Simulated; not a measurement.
# C (Fd-3m): the host for defect calculations

Aim: the runs on the perfect crystal C (Fd-3m) that a defect calculation needs first.

Calculated with an electronic-structure code; plane-wave PAW DFT, PBEsol; relaxation of the host's cell and atoms; PAW set soft_1, in the first sound run; inputs show where later runs differ.

### 1. The structure

Symmetry: Fd-3m, No. 227, cubic system. The conventional cell has a = 3.560 Å, b = 3.560 Å, c = 3.560 Å, α = 90.00°, β = 90.00°, γ = 90.00°. Nearest to C lie 4 C at 1.54 Å.

### 2. Host cell relaxation

Cell and atoms are relaxed together, until forces and stress fall under their thresholds.

Input file cell/input.yaml:

```yaml
crystal:
  lattice:
    - [0.0, 1.78, 1.78]
    - [1.78, 0.0, 1.78]
    - [1.78, 1.78, 0.0]
  atoms:
    - { symbol: C, position: [0.0, 0.0, 0.0] }
    - { symbol: C, position: [0.25, 0.25, 0.25] }
basis:
  ecutwfc: 420
  xc_grid: 2
hamiltonian:
  xc: pbesol
  pseudopotentials: { kind: paw, paw: { folder: soft_1 }, xc_functional: pbe }
kpoints:
  mp_grid: { grid: [13, 13, 13] }
scf:
  occupations: { method: fixed }
  max_iter: 100
relax:
  f_tol: 0.005
  max_steps: 60
  cell: {}
output:
  forces: true
  stress: true
checkpoint:
  write: "../cell.run"
  compress: false
  write_wavefunctions: false
  write_every: 100000
```

Started as:

```
> dft run input.yaml --threads 32 --pin off --max-ram 84787MiB --backend cuda --events-out ev --progress --plain --runs-dir out --max-vram 78GiB
```

Numbers of over 12 decimals in the logs are rounded to 6 here.

Output:

```text
[... repeated set-up lines and file paths are left out, and long positions are rounded to six places ...]
Engine: dft, aarch64-unknown-linux-gnu
Pseudopotentials: kind: paw
Pseudopotential: C, paw, valence charge 4, recommended cutoff 420 eV (normal), soft_1/C.paw
Functional definition: PBEsol
  exchange = pbesol_x
  correlation = pbesol_c
device memory: the entry about to start is reckoned to put 0.9 GiB on a device that reports 182.5 GiB free (of which the cap on the GPU budget leaves the run 78.0 GiB)
GPU FFT provider: cuFFT
GPU libraries: cuBLAS 13.8.1, cuFFT 12.4.0, cuSOLVER 12.3.2
GPU matrix products: emulated (plane waves: as basis.precision tells), large ones in fixed point in workspaces of 1.00 GiB
Crystal: 2 atoms, lattice volume = 11.280 Å³
Basis set: ecut = 420 eV, 229 PW (Γ), exchange–correlation on 36×36×36 points (8 copies of the dense FFT grid, shifted against one another)
Bands: 8, of which v1, the nominal top of the filled ones, is band 4 counted from 1 (3 counted from 0)
Symmetry: 48 space group operations
Space group: Fd-3m (ITA 227), of the structure as read, at distance tolerance 2.2e-5 Å
k-points: 84 of 2197
Non-local potential: C, projectors of the file, l = 0: 2, l = 1: 2, l = 2: 1
PAW form: soft (Blöchl's): semilocal exchange-correlation on the pseudo side does not see the compensation charge
PAW frozen core: C, regenerated for the run's functional, and the local potential with it (the file was generated under x = pbe(κ = 0.804, μ = 0.219515), c = pbe(β = 0.066725))
PAW one-centre angular grid: C, 110 points (default); XC on 64 Gauss nodes
Initial density: superposition of atomic densities (chi_scale 0.1, normalization cell)
Initial wavefunctions: pseudopotential atomic-orbital guess
GPU buffer pool allocated for 5832 grid points (all kernels)
GPU transforms: local potential and band sums: pruned to the plane-wave sphere, on 18×18×18
Functional: x = pbesol(κ = 0.804, μ = 0.123457), c = pbesol(β = 0.046)
SCF iter   1: F=—  HF=-493.910347 eV  |Δ(HF+E_count)|=         —  Δρ=1.37e-1  dr2=1.48e0  Hψ=3955
preconditioner: auto → none  [insulator: Δε(μ)=4.789 eV  Ē_g=19.710 eV  n_scr=0 (ndim 8)  ℏωp=31.3 eV  f_vac=0.000  ε∞_Penn≈3.5]
SCF iter   2: F=—  HF=-493.395735 eV  |Δ(HF+E_count)|=   5.15e-1  Δρ=5.40e-2  dr2=2.00e-1  Hψ=1827
SCF iter   3: F=—  HF=-493.336918 eV  |Δ(HF+E_count)|=   5.88e-2  Δρ=5.49e-3  dr2=1.05e-3  Hψ=1193
SCF iter   4: F=—  HF=-493.337142 eV  |Δ(HF+E_count)|=   2.24e-4  Δρ=1.81e-4  dr2=1.45e-6  Hψ=861
SCF iter   5: F=—  HF=-493.337150 eV  |Δ(HF+E_count)|=   7.96e-6  Δρ=6.15e-5  dr2=9.95e-8  Hψ=2197
SCF iter   6: F=-493.337150 eV  HF=-493.337150 eV  |Δ(HF+E_count)|=   1.17e-8  Δρ=2.82e-5  dr2=2.33e-8  Hψ=2351
SCF 1 converged in 6 iterations: F = -493.337150 eV  dr2 = 2.33e-8
  greatest PAW one-centre occupation: 0.645 electrons in one spin orbital (limit 2), on the C atom at site 1 (counted from 0), in its partial waves of l = 0
relax step   1: F+E_penalty+E_count = -493.33714996 eV  Δ(F+E_penalty+E_count) = +0.000e0 eV  max|allowed force component| = 5.551e-17 eV/Å  Δτ_max = 0.0000 Å  P = -2.377 GPa  Ω = 11.280 Å³  (6 SCF iters, dr2 threshold 1.00e-7 eV, accepted)
[... the SCF cycles and remarks between the steps are left out from here to the last step ...]
relax step   2: F+E_penalty+E_count = -493.33766194 eV  Δ(F+E_penalty+E_count) = -5.120e-4 eV  max|allowed force component| = 2.035e-16 eV/Å  Δτ_max = 0.0000 Å  P = -0.923 GPa  Ω = 11.243 Å³  energy of the carried Pulay correction = +1.377e-4 eV  (3 SCF iters, dr2 threshold 2.00e-7 eV, accepted)
relax step   3: F+E_penalty+E_count = -493.33781516 eV  Δ(F+E_penalty+E_count) = -1.532e-4 eV  max|allowed force component| = 1.850e-16 eV/Å  Δτ_max = 0.0000 Å  P = +0.004 GPa  Ω = 11.220 Å³  energy of the carried Pulay correction = +2.249e-4 eV  (3 SCF iters, dr2 threshold 2.00e-7 eV, accepted)
Initial wavefunctions: pseudopotential atomic-orbital guess (no wavefunctions were taken with the density)
iter 1 solved again at ethr=4.31e-9 eV; its pass at ethr=3.10e-3 eV (dr2=3.44e-7 eV) is discarded
SCF iter   1: F=—  HF=-493.337539 eV  |Δ(HF+E_count)|=         —  Δρ=4.39e-5  dr2=3.85e-8  Hψ=5929
SCF iter   2: F=—  HF=-493.337539 eV  |Δ(HF+E_count)|=   1.60e-7  Δρ=2.14e-5  dr2=8.99e-9  Hψ=672
SCF iter   3: F=-493.337539 eV  HF=-493.337539 eV  |Δ(HF+E_count)|=   7.67e-9  Δρ=7.53e-7  dr2=1.05e-11  Hψ=4465
SCF 4 converged in 3 iterations: F = -493.337539 eV  dr2 = 1.05e-11
relax step   4: F+E_penalty+E_count = -493.33753890 eV  Δ(F+E_penalty+E_count) = +2.763e-4 eV  max|allowed force component| = 1.850e-16 eV/Å  Δτ_max = 0.0000 Å  P = -0.037 GPa  Ω = 11.220 Å³  stress off target by 3.67e-2 GPa  SCF on the basis re-selected at this cell (its energy is not comparable with the rows above)  (3 SCF iters)
basis re-selected at this cell: Δ(F+E_penalty+E_count) = +2.763e-4 eV, ΔP = -0.041 GPa vs the last step (what re-selecting the basis moved, of the pressure what is left beyond the Pulay correction that the steps carried, after the strain that the cell walked [...]
SCF converged after 3 iterations
Free energy (F): -493.337539 eV
Harris-Foulkes:  -493.337539 eV  (|F-HF|=1.78e-11)
Internal energy: -493.337539 eV  (E = F + TS)
E sigma→0 (E₀):  -493.337539 eV
Fermi energy:    13.519023 eV
--- Per-component energies (eV) ---
  E_band       = 35.555615
  E_kinetic    = 179.946822
  E_local      = -108.839364  (includes V_loc(G=0)·N_el)
  E_nonlocal   = 45.992666
  E_hartree    = 25.852311
  E_xc         = -94.945396
  E_vxc        = -117.630383  (∫ρ·V_xc dr)
  E_paw        = -192.154728  (= ΣΔE_a)
  E_vpaw       = -15.618779  (= ΣTr[D̂ρ^β])
  E_aug_tail   = 0.000041  (compensation charges beyond the density's cutoff)
  E_ewald      = -349.232090
  E_core_change = 0.042201  (= ΣΔE_core)
  E_smearing   = -0.000000  (= −TS)
  E_closure    = -0.000000  (closes the sum)
  Σ components = -493.337539   (vs F -493.337539, Δ=0.00e0)
--- Forces (eV/Å), atoms counted from 1 ---
  atom   1  C     -0.00000000    -0.00000000    -0.00000000
  atom   2  C      0.00000000     0.00000000     0.00000000
  max |Σ_I F_I| component: 7.40e-17 eV/Å
--- Stress (GPa, compression-positive) ---
       -0.036675       0.000000       0.000000
        0.000000      -0.036675      -0.000000
        0.000000      -0.000000      -0.036675
  P = ⅓ Tr σ = -0.0367 GPa (-0.367 kbar)
--- Band table (eV; the first three rows and the last of 84) ---
  k-point 0: bands = ["-8.1592", "13.5190", "13.5190", "13.5190", "19.0883", "19.0883", "19.0883", "27.0547"]
  k-point 1: bands = ["-7.9935", "12.4366", "13.2340", "13.2340", "19.4599", "19.4599", "19.7307", "27.1813"]
  [... further k-points left out ...]
--- Relaxed structure (3 steps of the walk, 3 accepted, 1 SCFs on fresh bases) ---
  F+E_penalty+E_count = -493.33753890 eV   max|allowed force component| = 1.850e-16 eV/Å   (the final SCF, on the basis selected at the relaxed cell)
  cell:  # Å, volume = 11.2203 Å³
    - [0, 1.776881, 1.776881]
    - [1.776881, 0, 1.776881]
    - [1.776881, 1.776881, 0]
  atoms:
    - { symbol: C, position: [0, 0, 0] }
    - { symbol: C, position: [0.25, 0.25, 0.25] }
```

Run time: 1.6 s. Hardware: 1 × NVIDIA GB200 with 32 threads of Arm Neoverse V2, shared host; peak memory 0.97 GiB; 4.3 s of CPU time.

Relaxation path:

| step | energy less that of the first step (eV) | largest force component (eV/Å) | pressure (GPa) | volume (Å³) |
| --- | --- | --- | --- | --- |
| 1 | 0.0000 | 0.0000 | -2.38 | 11.28 |
| 2 | -0.0005 | 0.0000 | -0.92 | 11.24 |
| 3 | -0.0007 | 0.0000 | 0.00 | 11.22 |
| 4* | -0.0004 | 0.0000 | -0.04 | 11.22 |

Relaxation steps marked * repeat the geometry before them on a plane-wave basis chosen anew for their cell, so energy and pressure can jump there.

The run keeps the 48 symmetry operations that it works with, so distortions that break them were not tested.

| conventional cell, symmetrised | before | after | change |
| --- | --- | --- | --- |
| a (Å) | 3.560 | 3.554 | -0.2 % |
| b (Å) | 3.560 | 3.554 | -0.2 % |
| c (Å) | 3.560 | 3.554 | -0.2 % |
| volume (Å³/atom) | 5.64 | 5.61 | -0.5 % |

Final coordinates:

```xyz
2
Lattice="0.0000 1.7769 1.7769 1.7769 0.0000 1.7769 1.7769 1.7769 0.0000" Properties=species:S:1:pos:R:3 pbc="T T T"
C     0.0000    0.0000    0.0000
C     0.8884    0.8884    0.8884
```

This step gave:

- pressure: -0.03667 GPa

The cell shrank by 0.5 % in volume.

### 3. Dielectric tensors of the host

The response to a uniform electric field gives the electronic dielectric tensor.

This step: plane-wave PAW DFPT, PBEsol; dielectric tensors, Born charges and zone-centre modes of the host; PAW set soft_1.

Input file eps/input.yaml:

```yaml
crystal:
  lattice:
    - [0.0, 1.7768809742, 1.7768809742]
    - [1.7768809742, 0.0, 1.7768809742]
    - [1.7768809742, 1.7768809742, 0.0]
  atoms:
    - { symbol: C, position: [0.0, 0.0, 0.0] }
    - { symbol: C, position: [0.25, 0.25, 0.25] }
basis:
  ecutwfc: 420
hamiltonian:
  xc: pbesol
  pseudopotentials: { kind: paw, paw: { folder: soft_1 }, xc_functional: pbe }
kpoints:
  mp_grid: { grid: [11, 11, 11] }
scf:
  occupations: { method: fixed }
  max_iter: 100
phonons:
  method: dfpt
  dielectric: true
  rigid_motions: translations
```

Output:

```text
[...]
GPU FFT provider: cuFFT
GPU libraries: cuBLAS 13.8.1, cuFFT 12.4.0, cuSOLVER 12.3.2
[...]
Crystal: 2 atoms, lattice volume = 11.220 Å³
Basis set: ecut = 420 eV, 229 PW (Γ), exchange–correlation on 40×40×40 points (8 copies of the dense FFT grid, shifted against one another)
Bands: 8, of which v1, the nominal top of the filled ones, is band 4 counted from 1 (3 counted from 0)
Symmetry: 48 space group operations
k-points: 216 of 1331 (irreducible under 4 space group operations, time reversal used)
[...]
GPU buffer pool allocated for 8000 grid points (all kernels)
[...]
SCF iter   1: F=—  HF=-493.919512 eV  |Δ(HF+E_count)|=         —  Δρ=1.39e-1  dr2=1.50e0  Hψ=10286
[...]
SCF iter   8: F=-493.337531 eV  HF=-493.337531 eV  |Δ(HF+E_count)|=  7.03e-10  Δρ=1.51e-6  dr2=6.89e-11  Hψ=9972
SCF 1 converged in 8 iterations: F = -493.337531 eV  dr2 = 6.89e-11
[...]
the response reads at least the filled bands of the reference SCF and the lowest empty band at each k-point, and that SCF's band table does not vouch for those bands. The notice of the band table in this run's record says why
NSCF: frozen V_eff on 1 k-points
[...]
DFPT response loops at Γ: preconditioner auto → none (the input reference at scf.mixing.eps_inf says where Resta's filter doesn't serve); β = 0.50; Broyden in place of MSR1
── the response to a field inside a basis, on 12×12×12 k-points: an SCF that follows is theirs, and a resumed run solves both again ──
Bands: 5, of which v1, the nominal top of the filled ones, is band 4 counted from 1 (3 counted from 0)
k-points: 182 of 1728 (irreducible under 12 space group operations)
[...]
Eigensolver: Dense (182 Hₖ)
SCF iter   1: F=—  HF=-493.339659 eV  |Δ(HF+E_count)|=         —  Δρ=4.05e-4  dr2=2.31e-6
[...]
SCF iter   3: F=-493.339662 eV  HF=-493.339662 eV  |Δ(HF+E_count)|=   8.58e-7  Δρ=7.51e-6  dr2=9.28e-10
SCF 1 converged in 3 iterations: F = -493.339662 eV  dr2 = 9.28e-10
[...]
SCF converged after 8 iterations
Free energy (F): -493.337531 eV
[...]
Internal energy: -493.337531 eV  (E = F + TS)
E sigma→0 (E₀):  -493.337531 eV
Fermi energy:    13.519043 eV
[...]
--- Band table (eV; the first three rows and the last of 216) ---
[...]
[... further k-points left out ...]
--- Phonons (Γ-DFPT): 1 representative perturbation + reference, on 216 of 1331 k-points (Σ response iterations 5) ---
  k mesh reduced under 4 symmetry operations, with k and −k counted as one. Each operation leaves every solved perturbation unchanged. A smaller set is not considered because the run solves the response to a homogeneous field
  ASR residual: 3.560e-4 → 0.000e0 eV/Å²; symmetrization residual: 4.974e-14 eV/Å²
  ASR residual per site (eV/Å²): 3.56e-4 3.56e-4
  Γ frequencies (cm⁻¹): 0.00 0.00 0.00 1305.22 1305.22 1305.22
  ε∞ (high-frequency dielectric tensor):
        5.867814     0.000000    -0.000000
        0.000000     5.867814    -0.000000
       -0.000000    -0.000000     5.867814
  ε⁰ (static dielectric tensor: ions relaxed, cell fixed):
        5.867814     0.000000    -0.000000
        0.000000     5.867814    -0.000000
       -0.000000    -0.000000     5.867814
  ε⁰ − ε∞ (ionic part):
        0.000000    -0.000000    -0.000000
       -0.000000     0.000000    -0.000000
       -0.000000    -0.000000     0.000000
  softest optical mode at Γ: 1305.22 cm⁻¹; the repairs (sum rule, projections) moved no ω² at Γ by more than (2.84 cm⁻¹)²
  Born effective charges Z* (e; rows j = field, columns β = displacement):
    site 0:
         0.00000   -0.00000   -0.00000
        -0.00000    0.00000   -0.00000
         0.00000    0.00000    0.00000
    site 1:
         0.00000    0.00000    0.00000
         0.00000   -0.00000    0.00000
        -0.00000   -0.00000   -0.00000
  Z* charge neutrality: 4.728e-4 e pre-enforcement
  solved inside a basis spanned on kpoints, on 12×12×12 k-points, its susceptibility summed on 16×16×16: ε∞ is read to err by 1.6e-2, Z* by 4.4e-3 e (field_mesh: kpoints solves on kpoints)
  optical modes at Γ without the LO–TO term, one row a degenerate level:
      ω (cm⁻¹)  modes    IR ((D/Å)²/amu)
       1305.22      3             0.0000
  optical modes at Γ + LO–TO along q̂ = [1.0000, 0.0000, 0.0000]:
      ω (cm⁻¹)  modes    IR ((D/Å)²/amu)
       1305.22      3             0.0000
  optical modes at Γ + LO–TO along q̂ = [0.0000, 1.0000, 0.0000]:
      ω (cm⁻¹)  modes    IR ((D/Å)²/amu)
       1305.22      3             0.0000
  optical modes at Γ + LO–TO along q̂ = [0.0000, 0.0000, 1.0000]:
      ω (cm⁻¹)  modes    IR ((D/Å)²/amu)
       1305.22      3             0.0000
```

Elapsed: 6 s, on 1 × NVIDIA GB200 with 32 threads; peak memory 1.2 GiB; 38 s of CPU time.

Reading the cycles: dr2 is the Hartree energy of the density residual (eV), the measure of convergence; HF is the Harris–Foulkes estimate of the energy, which meets the free energy F at convergence.

Electronic dielectric tensor:

```
5.87 0.00 0.00
0.00 5.87 0.00
0.00 0.00 5.87
```

Static dielectric tensor:

```
5.87 0.00 0.00
0.00 5.87 0.00
0.00 0.00 5.87
```

The electronic dielectric tensor is isotropic, 5.87. The static dielectric tensor is isotropic, 5.87.

### 4. Host on a dense mesh

This step: plane-wave PAW DFT, PBEsol; single point of the defect-free host, a test of the k-point sampling; PAW set soft_1.

Input file dense/input.yaml:

```yaml
crystal:
  lattice:
    - [0.0, 1.7768809742, 1.7768809742]
    - [1.7768809742, 0.0, 1.7768809742]
    - [1.7768809742, 1.7768809742, 0.0]
  atoms:
    - { symbol: C, position: [0.0, 0.0, 0.0] }
    - { symbol: C, position: [0.25, 0.25, 0.25] }
basis:
  ecutwfc: 420
  xc_grid: 2
hamiltonian:
  xc: pbesol
  pseudopotentials: { kind: paw, paw: { folder: soft_1 }, xc_functional: pbe }
kpoints:
  mp_grid: { grid: [13, 13, 13] }
scf:
  occupations: { method: fermi_dirac, width: 0.01 }
  max_iter: 100
  lower_state_search: "off"
checkpoint:
  write: "../dense.run"
  compress: false
  write_wavefunctions: false
  write_every: 100000
```

Output:

```text
[...]
GPU FFT provider: cuFFT
GPU libraries: cuBLAS 13.8.1, cuFFT 12.4.0, cuSOLVER 12.3.2
[...]
Crystal: 2 atoms, lattice volume = 11.220 Å³
Basis set: ecut = 420 eV, 229 PW (Γ), exchange–correlation on 36×36×36 points (8 copies of the dense FFT grid, shifted against one another)
Bands: 8, of which v1, the nominal top of the filled ones, is band 4 counted from 1 (3 counted from 0)
Symmetry: 48 space group operations
[...]
k-points: 84 of 2197
[...]
GPU buffer pool allocated for 5832 grid points (all kernels)
[...]
SCF iter   1: F=—  HF=-493.919510 eV  |Δ(HF+E_count)|=         —  Δρ=1.39e-1  dr2=1.50e0  Hψ=4475
[...]
SCF iter   6: F=-493.337539 eV  HF=-493.337539 eV  |Δ(HF+E_count)|=   1.38e-8  Δρ=4.93e-7  dr2=7.29e-12  Hψ=2026
SCF 1 converged in 6 iterations: F = -493.337539 eV  dr2 = 7.29e-12
[...]
SCF converged after 6 iterations
Free energy (F): -493.337539 eV
[...]
Internal energy: -493.337539 eV  (E = F + TS)
E sigma→0 (E₀):  -493.337539 eV
Fermi energy:    15.537544 eV
[...]
```

The job ended after 0.86 s (1 × NVIDIA GB200 with 32 threads; peak memory 0.88 GiB).

(Continued in part 2 of 2.)

[Logs are printed without paths, hosts, clocks, repeated set-up lines and the standing remarks that a program may print on its own settings, such as how far it seeks lower states.]

[Hosts, paths, dates, database ids (printed as entryN), source tags and the programs' standing remarks are cut or masked in the printed files.]

[Runs of the host that timed out are not shown.]

[For some hosts the program warned that the k-mesh of the response run may be too coarse for force constants and the static dielectric constant; such warnings are not always shown.]
